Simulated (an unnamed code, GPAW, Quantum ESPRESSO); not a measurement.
# Angle-resolved view of bilayer T-SnO2, part 3 of 6

How far below the vacuum do the levels of bilayer T-SnO2 lie, and where along the normal do they sit? Spin–orbit coupling is left out of the bands unless a step names it.

unnamed code, Quantum ESPRESSO 7.5 and GPAW 26.7.0; DFT, LDA, plane-wave PAW, default files, scalar-relativistic (the session's first sound run).

So far, gap on the k-mesh (eV): step 2 (the crystal that the slab is cut from) 1.77.

### Step 4. Bands by layer (continued)

Regions along c: top from 12.2 to 17.8 Å, middle from 9.3 to 12.2 Å.

States with weight above 0.08 nearest the zero at K of the zone, within the window kept, -6.9 to 4.9 eV (levels that the program groups as degenerate share a row):

| E (eV) | weight, total | weight, top | weight, middle |
| --- | --- | --- | --- |
| -4.37 | 1.00 | 0.21 | 0.63 |
| -4.00 | 2.00 | 0.76 | 0.52 |
| -3.64 | 1.00 | 0.27 | 0.52 |
| -2.82 | 2.00 | 0.65 | 0.74 |
| -0.44 | 1.00 | 0.40 | 0.20 |
| -0.35 | 2.00 | 0.53 | 1.08 |
| -0.08 | 1.00 | 0.36 | 0.29 |

States with weight above 0.08 nearest the zero at Γ of the zone, within the window kept, -6.9 to 4.9 eV (levels that the program groups as degenerate share a row):

| E (eV) | weight, total | weight, top | weight, middle |
| --- | --- | --- | --- |
| -3.85 | 1.00 | 0.29 | 0.47 |
| -3.47 | 1.00 | 0.33 | 0.37 |
| -1.81 | 2.00 | 0.33 | 1.45 |
| -1.59 | 1.00 | 0.36 | 0.34 |
| -1.47 | 2.00 | 0.58 | 0.92 |
| -1.13 | 2.00 | 0.87 | 0.28 |
| -1.04 | 2.00 | 0.63 | 0.79 |
| -0.36 | 1.00 | 0.37 | 0.30 |
| 2.06 | 1.00 | 0.38 | 0.28 |
| 3.38 | 1.00 | 0.35 | 0.37 |

States with weight above 0.08 nearest the zero at M of the zone, within the window kept, -6.9 to 4.9 eV (levels that the program groups as degenerate share a row):

| E (eV) | weight, total | weight, top | weight, middle |
| --- | --- | --- | --- |
| -4.85 | 1.00 | 0.31 | 0.43 |
| -4.31 | 1.00 | 0.34 | 0.36 |
| -3.68 | 1.00 | 0.28 | 0.49 |
| -3.32 | 1.00 | 0.33 | 0.37 |
| -1.71 | 1.00 | 0.32 | 0.39 |
| -0.99 | 1.00 | 0.23 | 0.62 |
| -0.80 | 1.00 | 0.33 | 0.36 |
| -0.74 | 1.00 | 0.44 | 0.15 |
| -0.41 | 1.00 | 0.28 | 0.46 |
| -0.03 | 1.00 | 0.34 | 0.36 |

The largest force component on a free atom is 0.107 eV/Å. The relaxation held a dispersion term that this run leaves out, so the two needn't agree; the term doesn't enter the levels.

### Step 5. The same cell in Quantum ESPRESSO

This step: DFT, LDA, plane waves, ultrasoft GBRV pseudopotentials, scalar-relativistic (Quantum ESPRESSO 7.5).

The main run's cell is run in Quantum ESPRESSO, with other potentials, to see which digits hang on the program.

Input file scf.in:

```
&control
  calculation = 'scf'
  prefix = 'pes'
  outdir = './tmp'
  pseudo_dir = './pp'
  tprnfor = .true.
/
&system
  ibrav = 0
  nat = 6
  ntyp = 2
  ecutwfc = 40.0
  ecutrho = 200.0
  occupations = 'smearing'
  nbnd = 34
  smearing = 'fd'
  degauss = 0.00147
/
&electrons
  conv_thr = 3.6e-08
  mixing_beta = 0.3
  electron_maxstep = 120
  mixing_mode = 'local-TF'
/
ATOMIC_SPECIES
O 15.9990 o_lda_v1.2.uspp.F.UPF
Sn 118.7100 sn_lda_v1.4.uspp.F.UPF
CELL_PARAMETERS angstrom
 3.234186150 0.000000000 0.000000000
 -1.617093075 2.800887367 0.000000000
 0.000000000 0.000000000 21.831339259
ATOMIC_POSITIONS crystal
O 0.666666667 0.333333333 0.631332155
Sn 0.000000000 1.000000000 0.587400981
O 0.333333333 0.666666667 0.544709924
O 0.000000000 -0.000000000 0.455290076
Sn 0.333333333 0.666666667 0.412599019
O 0.666666667 0.333333333 0.368667845
K_POINTS automatic
12 12 1 0 0 0
```

Run with:

```console
> OMP_NUM_THREADS=1 mpirun -n 4 pw.x -nk 4 -in scf.in > scf.out
```

Numbers of over 12 decimals in the logs are rounded to 6 here.

Log:

```text
Program PWSCF v.7.5 starts

     This program is part of the open-source Quantum ESPRESSO suite
     for quantum simulation of materials; please cite
         "P. Giannozzi et al., J. Phys.:Condens. Matter 21 395502 (2009);
         "P. Giannozzi et al., J. Phys.:Condens. Matter 29 465901 (2017);
         "P. Giannozzi et al., J. Chem. Phys. 152 154105 (2020);
          URL
     in publications or presentations arising from this work. More details at

     Parallel version (MPI & OpenMP), running on       4 processor cores
     Number of MPI processes:                 4
     Threads/MPI process:                     1

     MPI processes distributed on     1 nodes
     533248 MiB available memory on the printing compute node when the environment starts

     Current dimensions of program PWSCF are:
     Max number of different atomic species (ntypx) = 10
     Max number of k-points (npk) =  40000
     Max angular momentum in pseudopotentials (lmaxx) =  4
     Message from routine setup:
     using ibrav=0 with symmetry is DISCOURAGED, use correct ibrav instead

     K-points division:     npool     =       4
     Subspace diagonalization in iterative solution of the eigenvalue problem:
     a serial algorithm will be used

     G-vector sticks info
     --------------------
     sticks:   dense  smooth     PW     G-vecs:    dense   smooth      PW
     Sum         511     421    121                63815    45767    7773

     Using Slab Decomposition

     bravais-lattice index     =            0
     lattice parameter (alat)  =       6.1117  a.u.
     unit-cell volume          =    1334.5586 (a.u.)^3
     number of atoms/cell      =            6
     number of atomic types    =            2
     number of electrons       =        52.00
     number of Kohn-Sham states=           34
     kinetic-energy cutoff     =      40.0000  Ry
     charge density cutoff     =     200.0000  Ry
     scf convergence threshold =      3.6E-08
     mixing beta               =       0.3000
     number of iterations used =            8  local-TF  mixing
     Exchange-correlation=  SLA  PZ   NOGX NOGC
                           (   1   1   0   0   0   0   0)

     celldm(1)=   6.111726  celldm(2)=   0.000000  celldm(3)=   0.000000
     celldm(4)=   0.000000  celldm(5)=   0.000000  celldm(6)=   0.000000

     crystal axes: (cart. coord. in units of alat)
               a(1) = (   1.000000   0.000000   0.000000 )
               a(2) = (  -0.500000   0.866025   0.000000 )
               a(3) = (   0.000000   0.000000   6.750180 )

     reciprocal axes: (cart. coord. in units 2 pi/alat)
               b(1) = (  1.000000  0.577350 -0.000000 )
               b(2) = (  0.000000  1.154701  0.000000 )
               b(3) = (  0.000000 -0.000000  0.148144 )

     PseudoPot. # 1 for O  read from file:
     ./pp/o_lda_v1.2.uspp.F.UPF
     Pseudo is Ultrasoft + core correction, Zval =  6.0
     Generated by new atomic code, or converted to UPF format
     Using radial grid of  737 points,  5 beta functions with:
                l(1) =   0
                l(2) =   0
                l(3) =   1
                l(4) =   1
                l(5) =   2
     Q(r) pseudized with  8 coefficients,  rinner =    0.900   0.900   0.900
                                                       0.900   0.900

     PseudoPot. # 2 for Sn read from file:
     ./pp/sn_lda_v1.4.uspp.F.UPF
     Pseudo is Ultrasoft + core correction, Zval = 14.0
     Generated by new atomic code, or converted to UPF format
     Using radial grid of  891 points,  6 beta functions with:
                l(1) =   0
                l(2) =   0
                l(3) =   1
                l(4) =   1
                l(5) =   2
                l(6) =   2
     Q(r) pseudized with  8 coefficients,  rinner =    1.350   1.350   1.350
                                                       1.350   1.350

     atomic species   valence    mass     pseudopotential
     O                 6.00    15.99900     O ( 1.00)
     Sn               14.00   118.71000     Sn( 1.00)

     12 Sym. Ops., with inversion, found ( 6 have fractional translation)

   Cartesian axes

     site n.     atom                  positions (alat units)
         1        O      tau(   1) = (   0.5000000   0.2886751   4.2616058  )
         2        Sn     tau(   2) = (  -0.5000000   0.8660254   3.9650625  )
         3        O      tau(   3) = (  -0.0000000   0.5773503   3.6768901  )
         4        O      tau(   4) = (   0.0000000   0.0000000   3.0732900  )
         5        Sn     tau(   5) = (  -0.0000000   0.5773503   2.7851177  )
         6        O      tau(   6) = (   0.5000000   0.2886751   2.4885744  )

     number of k points=    19  Fermi-Dirac smearing, width (Ry)=  0.0015
                       cart. coord. in units 2pi/alat
        k(    1) = (   0.0000000   0.0000000   0.0000000), wk =   0.0138889
        k(    2) = (   0.0000000   0.0962250   0.0000000), wk =   0.0833333
        k(    3) = (   0.0000000   0.1924501   0.0000000), wk =   0.0833333
        k(    4) = (   0.0000000   0.2886751   0.0000000), wk =   0.0833333
        k(    5) = (   0.0000000   0.3849002   0.0000000), wk =   0.0833333
        k(    6) = (   0.0000000   0.4811252   0.0000000), wk =   0.0833333
        k(    7) = (   0.0000000  -0.5773503   0.0000000), wk =   0.0416667
        k(    8) = (   0.0833333   0.1443376   0.0000000), wk =   0.0833333
        k(    9) = (   0.0833333   0.2405626   0.0000000), wk =   0.1666667
        k(   10) = (   0.0833333   0.3367877   0.0000000), wk =   0.1666667
        k(   11) = (   0.0833333   0.4330127   0.0000000), wk =   0.1666667
        k(   12) = (   0.0833333   0.5292377   0.0000000), wk =   0.1666667
        k(   13) = (   0.1666667   0.2886751   0.0000000), wk =   0.0833333
        k(   14) = (   0.1666667   0.3849002   0.0000000), wk =   0.1666667
        k(   15) = (   0.1666667   0.4811252   0.0000000), wk =   0.1666667
        k(   16) = (   0.1666667   0.5773503   0.0000000), wk =   0.0833333
        k(   17) = (   0.2500000   0.4330127   0.0000000), wk =   0.0833333
        k(   18) = (   0.2500000   0.5292377   0.0000000), wk =   0.1666667
        k(   19) = (   0.3333333   0.5773503   0.0000000), wk =   0.0277778

     Dense  grid:    63815 G-vectors     FFT dimensions: (  27,  27, 192)

     Smooth grid:    45767 G-vectors     FFT dimensions: (  27,  27, 180)

     Check: negative core charge=   -0.000001

     Initial potential from superposition of free atoms

[...]
total energy              =    -447.00893195 Ry
     estimated scf accuracy    <       0.00045802 Ry

     iteration # 11     ecut=    40.00 Ry     beta= 0.30
     Davidson diagonalization with overlap
     ethr =  8.81E-07,  avg # of iterations =  9.9

     negative rho (up, down):  3.482E-03 0.000E+00

     total energy              =    -447.00870262 Ry
     estimated scf accuracy    <       0.00019683 Ry

     iteration # 12     ecut=    40.00 Ry     beta= 0.30
     Davidson diagonalization with overlap
     ethr =  3.79E-07,  avg # of iterations = 11.1

     negative rho (up, down):  1.216E-03 0.000E+00

     total energy              =    -447.00870219 Ry
     estimated scf accuracy    <       0.00009886 Ry

     iteration # 13     ecut=    40.00 Ry     beta= 0.30
     Davidson diagonalization with overlap
     ethr =  1.90E-07,  avg # of iterations =  8.2

     negative rho (up, down):  6.207E-04 0.000E+00

     total energy              =    -447.00867926 Ry
     estimated scf accuracy    <       0.00003057 Ry

     iteration # 14     ecut=    40.00 Ry     beta= 0.30
     Davidson diagonalization with overlap
     ethr =  5.88E-08,  avg # of iterations =  7.1

     negative rho (up, down):  4.165E-04 0.000E+00

     total energy              =    -447.00868322 Ry
     estimated scf accuracy    <       0.00000297 Ry

     iteration # 15     ecut=    40.00 Ry     beta= 0.30
     Davidson diagonalization with overlap
     ethr =  5.70E-09,  avg # of iterations =  2.3

     negative rho (up, down):  2.805E-04 0.000E+00

     total energy              =    -447.00868329 Ry
     estimated scf accuracy    <       0.00000077 Ry

     iteration # 16     ecut=    40.00 Ry     beta= 0.30
     Davidson diagonalization with overlap
     ethr =  1.49E-09,  avg # of iterations =  2.0

     negative rho (up, down):  2.736E-04 0.000E+00

     total energy              =    -447.00868353 Ry
     estimated scf accuracy    <       0.00000004 Ry

     iteration # 17     ecut=    40.00 Ry     beta= 0.30
     Davidson diagonalization with overlap
     ethr =  8.24E-11,  avg # of iterations =  3.7

     negative rho (up, down):  2.740E-04 0.000E+00

     End of self-consistent calculation

          k = 0.0000 0.0000 0.0000 (  5711 PWs)   bands (ev):

   -22.1779 -22.1647 -21.8706 -21.8706 -21.8675 -21.8675 -21.6371 -21.6371
   -21.6356 -21.6356 -20.2887 -19.8406 -18.2734 -17.8606  -5.9558  -5.5664
    -3.9113  -3.9113  -3.6950  -3.5634  -3.5634  -3.2315  -3.2315  -3.1469
    -3.1469  -2.4627  -0.0423   1.2707   3.3912   3.8463   5.7826   5.9858
     6.6113   7.5812

          k = 0.0000 0.0962 0.0000 (  5687 PWs)   bands (ev):

   -22.1445 -22.1293 -21.9289 -21.9272 -21.8552 -21.8517 -21.6517 -21.6505
   -21.6374 -21.6357 -20.2388 -19.7993 -18.1571 -17.7557  -6.0109  -5.8973
    -4.3633  -4.1192  -4.0474  -3.7965  -3.6299  -3.3591  -3.1446  -2.9994
    -2.9127  -2.3146   0.3840   1.4689   3.6345   4.0467   5.9059   6.1017
     6.7038   7.6665

          k = 0.0000 0.1925 0.0000 (  5673 PWs)   bands (ev):

   -22.1531 -22.1427 -21.9934 -21.9765 -21.8166 -21.8122 -21.6793 -21.6762
   -21.6340 -21.6321 -20.0842 -19.6690 -17.8606 -17.4921  -6.6831  -6.2912
    -5.2659  -4.5679  -4.5471  -4.2207  -3.9300  -3.3483  -3.0276  -2.8112
    -2.6851  -2.1830   1.2986   1.9835   4.1744   4.5428   6.2354   6.4425
     6.8368   7.6042

          k = 0.0000 0.2887 0.0000 (  5691 PWs)   bands (ev):

   -22.3537 -22.3395 -21.8862 -21.8653 -21.7785 -21.7725 -21.7008 -21.6951
   -21.6133 -21.6117 -19.8193 -19.4464 -17.4982 -17.1823  -7.5929  -7.0113
    -5.9211  -5.2069  -5.0144  -4.6744  -4.1490  -3.2081  -2.9568  -2.6727
    -2.5718  -2.1904   2.2228   2.5885   4.5146   5.1348   6.5176   6.9595
     7.1774   7.7492

          k = 0.0000 0.3849 0.0000 (  5696 PWs)   bands (ev):

[...]
8.0346   8.2048

          k = 0.0000 0.4811 0.0000 (  5730 PWs)   bands (ev):

[...]
8.9135   9.1550

          k = 0.0000-0.5774 0.0000 (  5724 PWs)   bands (ev):

[...]
9.0720   9.8351

          k = 0.0833 0.1443 0.0000 (  5676 PWs)   bands (ev):

[...]
6.8126   7.6308

          k = 0.0833 0.2406 0.0000 (  5682 PWs)   bands (ev):

[...]
6.9385   7.6915

          k = 0.0833 0.3368 0.0000 (  5698 PWs)   bands (ev):

[...]
7.6421   7.9291

          k = 0.0833 0.4330 0.0000 (  5710 PWs)   bands (ev):

[...]
8.5998   8.6917

          k = 0.0833 0.5292 0.0000 (  5704 PWs)   bands (ev):

[...]
9.0448   9.7037

          k = 0.1667 0.2887 0.0000 (  5678 PWs)   bands (ev):

[...]
7.4858   7.8183

          k = 0.1667 0.3849 0.0000 (  5703 PWs)   bands (ev):

[...]
8.3635   8.4663

          k = 0.1667 0.4811 0.0000 (  5710 PWs)   bands (ev):

[...]
8.9636   9.4107

          k = 0.1667 0.5774 0.0000 (  5720 PWs)   bands (ev):

[...]
9.0295   9.5960

          k = 0.2500 0.4330 0.0000 (  5722 PWs)   bands (ev):

[...]
8.8789   9.4210

          k = 0.2500 0.5292 0.0000 (  5726 PWs)   bands (ev):

   -22.4768 -22.4724 -22.1437 -22.1431 -21.7114 -21.7107 -21.6510 -21.6492
   -21.6038 -21.5991 -18.1775 -18.0754 -17.2632 -17.1952  -9.1639  -8.9406
    -6.6250  -6.2698  -5.9038  -5.7117  -4.9317  -4.3811  -2.7733  -2.5113
    -2.2712  -2.2094   3.8399   3.9304   6.7665   7.1415   7.6255   8.2522
     8.8871   9.2074

          k = 0.3333 0.5774 0.0000 (  5760 PWs)   bands (ev):

   -22.3576 -22.3576 -22.2952 -22.2914 -21.6654 -21.6638 -21.6638 -21.6586
   -21.6386 -21.6386 -17.7259 -17.7259 -17.5211 -17.5135  -9.1506  -9.1506
    -6.4804  -6.1110  -6.1110  -5.7540  -4.9288  -4.9288  -2.5495  -2.4521
    -2.4521  -2.1859   4.0289   4.0289   7.3092   7.3092   8.0643   8.5989
     8.5989   8.6041

     the Fermi energy is    -1.2921 ev

!    total energy              =    -447.00868365 Ry
     estimated scf accuracy    <       0.00000002 Ry
     smearing contrib. (-TS)   =       0.00000000 Ry
     internal energy E=F+TS    =    -447.00868365 Ry

     The total energy is F=E-TS. E is the sum of the following terms:
     one-electron contribution =   -3395.98515565 Ry
     hartree contribution      =    1717.37728772 Ry
     xc contribution           =    -114.00404381 Ry
     ewald contribution        =    1345.60322809 Ry

     convergence has been achieved in  17 iterations

     negative rho (up, down):  2.740E-04 0.000E+00

     Forces acting on atoms (cartesian axes, Ry/au):

     atom    1 type  1   force =     0.00000000    0.00000000    0.00340765
     atom    2 type  2   force =    -0.00000000    0.00000000    0.00421732
     atom    3 type  1   force =     0.00000000    0.00000000   -0.00107858
     atom    4 type  1   force =    -0.00000000   -0.00000000    0.00107858
     atom    5 type  2   force =     0.00000000    0.00000000   -0.00421732
     atom    6 type  1   force =     0.00000000    0.00000000   -0.00340765

     Total force =     0.007818     Total SCF correction =     0.000360

     XML data file, charge density, pseudopotentials, collected wavefunctions

     Called by init_run:

     Called by electrons:

     Called by c_bands:

     Called by *egterg:

     Called by h_psi:

     General routines

     Parallel routines

=------------------------------------------------------------------------------=
   JOB DONE.
=------------------------------------------------------------------------------=
```

Numbers from this step:

* free energy: -6081.8630 eV
* Fermi energy: -1.292 eV
* gap on the k-mesh: 2.061 eV

### Step 6. Quantum ESPRESSO: planar potential

pp.x writes the bare plus Hartree potential and average.x takes its planar mean, whose flat part in the vacuum is the vacuum level.

Input file pp.in:

```
&inputpp
  prefix = 'pes'
  outdir = './tmp'
  filplot = 'v.dat'
  plot_num = 11
/
```

Input file average.in:

```
1
v.dat
1.0
400
3
3.779
```

Run with:

```console
> OMP_NUM_THREADS=1 pp.x -in pp.in > pp.out
> OMP_NUM_THREADS=1 average.x < average.in > average.out
```

Log:

```text
[banner, memory and clock lines left out]
Program POST-PROC v.7.5 starts

          URL

     ./tmp/pes.save/

     IMPORTANT: XC functional enforced from input :
     Exchange-correlation= PZ
                           (   1   1   0   0   0   0   0)
     Any further DFT definition will be discarded
     Please, verify this is what you really want

     G-vector sticks info

     Check: negative core charge=   -0.000001

     negative rho (up, down):  2.740E-04 0.000E+00

     Calling punch_plot, plot_num =  11
     Writing data to file  v.dat
     Message from routine chdens:
     namelist plot not found or invalid, exiting
```

This step gave:

* ionisation potential, upper face: 8.346 eV
* upper vacuum level less the lowest empty level (Kohn–Sham affinity): 6.285 eV
* ionisation potential, lower face: 8.346 eV

From the valence-band maximum. Table of planar mean, electrostatic potential by z:

| z (Å) | planar mean, electrostatic potential (eV) |
| --- | --- |
| 0 | 8.35 |
| 1 | 8.35 |
| 2 | 8.35 |
| 3 | 8.35 |
| 4 | 8.35 |
| 5 | 8.34 |
| 6 | 8.33 |
| 7 | 7.73 |
| 8 | -6.33 |
| 9 | -15.5 |
| 10 | -6.60 |
| 11 | 6.52 |
| 12 | -9.17 |
| 13 | -14.7 |
| 14 | -2.73 |
| 15 | 8.01 |
| 16 | 8.34 |
| 17 | 8.35 |
| 18 | 8.35 |
| 19 | 8.35 |
| 20 | 8.35 |
| 21 | 8.35 |

[end of part 3 of 6]

[Logs are printed without paths, hosts, clocks, repeated set-up lines and the standing remarks that a program may print on its own settings, such as how far it seeks lower states.]

[Hosts, paths, dates, database ids (printed as entryN), source tags and the programs' standing remarks are cut or masked in the printed files.]

[Maps of the electrostatic potential energy from the unnamed code leave out the sawtooth potential of an applied field or a dipole correction, so their vacuum need not be flat; work functions include it.]
